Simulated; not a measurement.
# C (Fd-3m): Zn_C, q = +1, part 2 of 2

Aim: the structure, spin and electronic states of Zn_C in C (Fd-3m) with charge +1. The model is a cell of 128 host atoms with 1 C taken out and 1 Zn put in.

Plane-wave PAW DFT, PBEsol; relaxation and single points of a defect supercell at fixed charge in a uniform background.

So far: Starting point; Geometry, PBEsol.

**3. Single point on the relaxed structure**

Level of this step: plane-wave PAW DFT, PBEsol; single point of a charged defect supercell on the structure relaxed with PBEsol; PAW set soft_1.

Defect states can disperse in a cell of this size, so the energy is taken again at a 2×2×2 shifted mesh, on the relaxed structure. This run also reports how far each state near the gap is spread, and the spin density at the nuclei.

The sampling is now a 2×2×2 shifted mesh.

The input, qp1_M1.point/input.yaml:

```yaml
crystal:
  checkpoint: "../qp1_M1.relax.run"
  host: checkpoint
total_charge: 1
basis:
  ecutwfc: 420
  xc_grid: 2
hamiltonian:
  xc: pbesol
  pseudopotentials: { kind: paw, paw: { folder: soft_1 }, xc_functional: pbe }
kpoints:
  mp_grid: { grid: [2, 2, 2], shift: [0.5, 0.5, 0.5] }
magnetization:
  spin_polarized: true
  initial_magnetization: 1
  spin_locking: { lock_magnetization: hard }
scf:
  occupations: { method: fermi_dirac, width: 0.01 }
  max_iter: 80
output:
  forces: true
  eigenvalues: true
  charged_corrections:
    epsilon: 5.87
    static_epsilon: 5.87
    defect_position: [0.5, 0.5, 0.5]
  eigenstates: { localisation: true }
  populations: true
  efg: {}
checkpoint:
  read: "../qp1_M1.relax.run"
  write: "../qp1_M1.point.run"
  compress: false
  write_wavefunctions: false
  write_every: 100000
```

Run with:

```
dft run input.yaml --threads 4 --pin off --max-ram 15073MiB --backend cpu --events-out ev --progress --plain --runs-dir out
```

Numbers of over 12 decimals in the logs are rounded to 6 here.

Log:

```text
[...]
crystal.checkpoint: the structure is that of <dir>, a `relax` run, at its step 8: its result, under pbesol at a charge of 1 e; 128 atoms read, 0 with a starting moment; crystal.structure_sha256 for this input is
[...]
Crystal: 128 atoms, lattice volume = 718.100 Å³
Basis set: ecut = 420 eV, 14163 PW (Γ), exchange–correlation on 144×144×144 points (8 copies of the dense FFT grid, shifted against one another)
Bands: 388, of which v1, the nominal top of the filled ones, is band 260 counted from 1 (259 counted from 0)
Symmetry: 1 space group operations
[...]
k-points: 4 of 8 (time reversal used)
[...]
Stability of the state it starts from, as read at its close in the collinear treatment: not read negative (Ritz values of 1 − χ₀K, real part plus size of imaginary part, from 0.72 to 1.2, by its mixing steps under no symmetry); [...]
Starting moments: Σ|m| = 1 μB on 128 of 128 sites; this step starts from the density that it was given
[...]
iter 1 solved again at ethr=9.73e-5 eV; its pass at ethr=3.10e-3 eV (dr2=5.05e-1 eV) is discarded
[...]
SCF iter  13: F=-34612.354681 eV  HF=-34612.354681 eV  |F-HF|=1.83e-9  |Δ(HF+E_count)|=  2.26e-10  Δρ=2.90e-7 (↑2.90e-7 ↓2.74e-7)  dr2=2.55e-9  dr2_m=1.19e-10  M=1.000 μB ∫|m|=1.062 μB  ethr=1.96e-12  ⟨swp⟩=3.1  Hψ=6345  notcnv=0
SCF 1 converged in 13 iterations: F = -34612.354681 eV  dr2 = 2.55e-9
[...]
SCF converged after 13 iterations
[...]
Magnetization: 1.0000 μB (260.0000 up, 259.0000 down)
Absolute magnetization: 1.0642 μB (∫|ρ↑−ρ↓|, with the PAW one-centre terms)
[...]
Per-site moments (μB) at R_I (Å): [(1.5317625581171303e-5, 0.634123), (0.000185753, 0.634082), (0.000102358, 0.633746), [... 125 left out ...]
Free energy (F): -34612.354681 eV
[...]
Internal energy: -34612.354100 eV  (E = F + TS)
E sigma→0 (E₀):  -34612.354390 eV
Entropy (-TS):   -0.000581 eV (-0.005 meV/atom)
Fermi energy:    14.193398 (↑ 14.193398, ↓ 14.200136) eV
[...]
--- Forces (eV/Å), atoms counted from 1 ---
  atom   1  C      0.03409672     0.04381776     0.03289939
  atom   2  C     -0.03282721    -0.03808668    -0.03171785
  [... 51 atoms left out ...]
  atom  54  C      0.11116048     0.04194820     0.26471293
  [... 6 atoms left out ...]
  atom  61  C      0.00243454     0.00193675    -0.19745803
  [... 16 atoms left out ...]
  atom  78  C      0.37701450     0.35688374     0.41849013
  atom  79  C     -0.19258178     0.08826949    -0.05978804
  [... 3 atoms left out ...]
  atom  83  C     -0.01226426     0.02685382    -0.02673612
  atom  84  C      0.23177593     0.04612513     0.11180472
  atom  85  Zn    -0.26744632    -0.37733986    -0.28469028
  atom  86  C      0.23536380     0.57204558     0.24081344
  [... 4 atoms left out ...]
  atom  91  C     -0.16863954     0.02193899    -0.02060451
  [... 17 atoms left out ...]
  atom 109  C     -0.06903839     0.10041114    -0.22321433
  [... 19 atoms left out ...]
  max |Σ_I F_I| component: 4.16e-6 eV/Å
--- PAW observables at the nuclei: V_zz in 10²¹ V/m², potentials from the cell's mean, atoms counted from 1 ---
  [... 106 lines on atoms farther from the defect left out ...]
  atom  54  C  V_zz =    -0.603736   η = 0.4898   by run symmetry: allowed
            electrostatic potential = -420.012245 V   contact ρ = 860.521410 e/Å³   contact ρ_s (e/Å³): all electrons +0.052933, valence +0.164629
  [... 12 lines on atoms farther from the defect left out ...]
  atom  61  C  V_zz =    +0.343954   η = 0.6305   by run symmetry: allowed
[...]
atom  78  C  V_zz =    -0.819259   η = 0.3201   by run symmetry: allowed
[...]
atom  79  C  V_zz =    +0.344283   η = 0.7640   by run symmetry: allowed
[...]
atom  83  C  V_zz =    +0.295649   η = 0.6164   by run symmetry: allowed
[...]
atom  84  C  V_zz =    -0.614891   η = 0.4512   by run symmetry: allowed
[...]
atom  85  Zn V_zz =    -9.430782   η = 0.6012   by run symmetry: allowed
[...]
atom  86  C  V_zz =    -2.034714   η = 0.1104   by run symmetry: allowed
[...]
atom  91  C  V_zz =    +0.334803   η = 0.6149   by run symmetry: allowed
[...]
atom 109  C  V_zz =    +0.349133   η = 0.7922   by run symmetry: allowed
[...]
--- Charged-cell corrections in eV (Makov–Payne, q = +1.000 e, ε = 5.870) ---
[...]
E_corr1          = +0.395605  (monopole, q²α_M/2εL)
[...]
--- Band table (eV; the first three rows and the last of 8) ---
[...]
[... further k-points left out ...]
--- Löwdin populations: 128 sites ---
  site symbol       q [e]    m [muB]
     0      C      3.9821    -0.0000
     1      C      3.9809     0.0003
  [... 51 atoms left out ...]
    53      C      4.2496     0.1505
  [... 6 atoms left out ...]
    60      C      3.9860    -0.0018
  [... 16 atoms left out ...]
    77      C      4.2496     0.0119
    78      C      3.9887     0.0025
  [... 3 atoms left out ...]
    82      C      3.9840     0.0051
    83      C      4.2506     0.1512
    84     Zn     10.4230     0.0204
    85      C      4.3302     0.3046
  [... 4 atoms left out ...]
    90      C      3.9858    -0.0018
  [... 17 atoms left out ...]
   108      C      3.9890     0.0024
  [... 19 atoms left out ...]
  spilling = 0.003627 (of n_electrons = 519.000000)
```

The job ended after 5.6 min (4 threads of Arm Neoverse V1, shared host; peak memory 5.6 GiB; 20 min of CPU time).

Under PBEsol at a 2×2×2 shifted mesh the largest force component on this structure is 0.57 eV/Å, so it isn't at rest in these settings.

States next to the filling edge at the first k-point, on the run's own zero (eigenstates.tsv). The participation number counts the atoms that a state is spread over, of 128; bands count from 0.

```tsv
spin	band	energy (eV)	occupation	participation	largest share on	share
down	253	12.316	1.00	111.2	C10	0.02
down	254	12.326	1.00	111.0	C106	0.01
down	255	12.741	1.00	106.7	C86	0.02
down	256	13.177	1.00	97.9	C78	0.04
down	257	13.187	1.00	99.4	C54	0.03
down	258	14.159	0.98	9.7	C86	0.26
down	259	14.469	0.00	12.2	C84	0.19
down	260	14.509	0.00	15.1	C78	0.18
down	261	18.182	0.00	115.7	C77	0.02
down	262	18.207	0.00	116.0	C52	0.01
down	263	18.227	0.00	117.2	C128	0.02
up	253	12.307	1.00	110.9	C10	0.02
up	254	12.314	1.00	110.2	C106	0.02
up	255	12.714	1.00	101.9	C86	0.03
up	256	13.154	1.00	92.3	C84	0.03
up	257	13.163	1.00	95.2	C78	0.04
up	258	13.855	1.00	10.5	C86	0.26
up	259	14.285	0.00	13.9	C84	0.17
up	260	14.417	0.00	13.6	C78	0.21
up	261	18.175	0.00	115.9	C77	0.02
up	262	18.201	0.00	115.6	C52	0.01
up	263	18.217	0.00	117.4	C128	0.02
```

Valence electrons by atom (Löwdin), nearest atoms first, with the excess over far atoms of the same element, which can also hold differences between inequivalent host sites (the log counts sites from 0):

```tsv
atom	distance from the centre (Å)	electrons	excess
Zn85	0.04	10.423	-
C84	1.80	4.251	0.269
C54	1.80	4.250	0.268
C86	1.80	4.330	0.349
C78	1.81	4.250	0.268
C109	2.53	3.989	0.008
C79	2.53	3.989	0.007
C91	2.53	3.986	0.005
```

The largest moments in the atoms' spheres: C86 0.12, C84 0.06, Zn85 0.06, C54 0.06, C88 0.02, C118 0.02 μB.

Isotropic hyperfine couplings from the contact spin densities (Fermi contact term with core polarisation, no dipolar part), the largest:

```tsv
atom	isotope	distance from the centre (Å)	contact spin density (e/Å³)	A (MHz)
C86	13C	1.80	0.117	19.5
Zn85	67Zn	0.04	-0.418	-17.3
C88	13C	3.90	0.0707	11.8
C118	13C	3.90	0.0706	11.8
C94	13C	3.91	0.0637	10.6
C84	13C	1.80	0.0533	8.9
C54	13C	1.80	0.0529	8.8
C82	13C	3.90	0.0458	7.6
C22	13C	3.90	0.0456	7.6
C93	13C	2.58	-0.0354	-5.9
```

From the caveats of place-levels on the PBEsol run of this state at a 2×2×2 shifted mesh, each cut to its opening words:

- charge +1 (1 μB): it parts from the run at its places by a charge that spreads by about 1.4 Å along one vector (1.4 Å or more is wide), by its potential at epsilon 5.87, taken [...]

**4. What came out**

```
charge                                                                 : +1
total moment                                                           : 1.00 μB, locked in the input
energy gained in the first finished relaxation of this state as set up : 14.44 eV, from the randomly displaced start
largest displacement from the ideal sites                              : 0.28 Å
neighbours of Zn85                                                     : C 1.77, C 1.81, C 1.82, C 1.82, C 2.51, C 2.52, C 2.52, C 2.52, C 2.55, C 2.55, C 2.55, C 2.55, C 2.56, C 2.57 Å
correction by place-levels, image charge and alignment (PBEsol)        : 0.44 eV
move of Zn85 off its site                                              : 0.04 Å
states at the filling edge                                             : highest filled above lowest empty
```

In words: At charge +1 the cell relaxes by 14.44 eV from its start (a figure that depends in part on that start) in its first finished relaxation; after the last one (PBEsol) atoms stand up to 0.28 Å from the ideal sites. place-levels (PBEsol) holds charge +1 at 1 μB (lowest) and 3 μB (0.13 eV over the lowest), and puts (+1/0) at 0.39 eV above the valence top, with a gap of 4.02 eV. The energy fell by 14.439 eV from the randomly displaced start; against the sites as typed, C78 ends farthest off, by 0.28 Å, once the mean shift is taken out. Against a neutral run at the same places, place-levels reads the difference in charge as wide (1.44 Å where it is widest against the cell, wide from 1.42 Å); the carrier so read can be that of either run. Under PBEsol at a 2×2×2 shifted mesh, the highest filled level lies above the lowest empty one, over k-points or spin channels, under a smearing of 0.01 eV. What this leaves open: PBEsol makes the gap too small and tends to spread out bound carriers; force components of up to 0.57 eV/Å remain in a run at the final settings.

[Logs are printed without paths, hosts, clocks, repeated set-up lines and the standing remarks that a program may print on its own settings, such as how far it seeks lower states.]

[Hosts, paths, dates, database ids (printed as entryN), source tags and the programs' standing remarks are cut or masked in the printed files.]

[A defect's name tells the site on which it was built; relaxed atoms can leave that site.]

[For some hosts the program warned that the k-mesh of the response run may be too coarse for force constants and the static dielectric constant; such warnings are not shown here.]
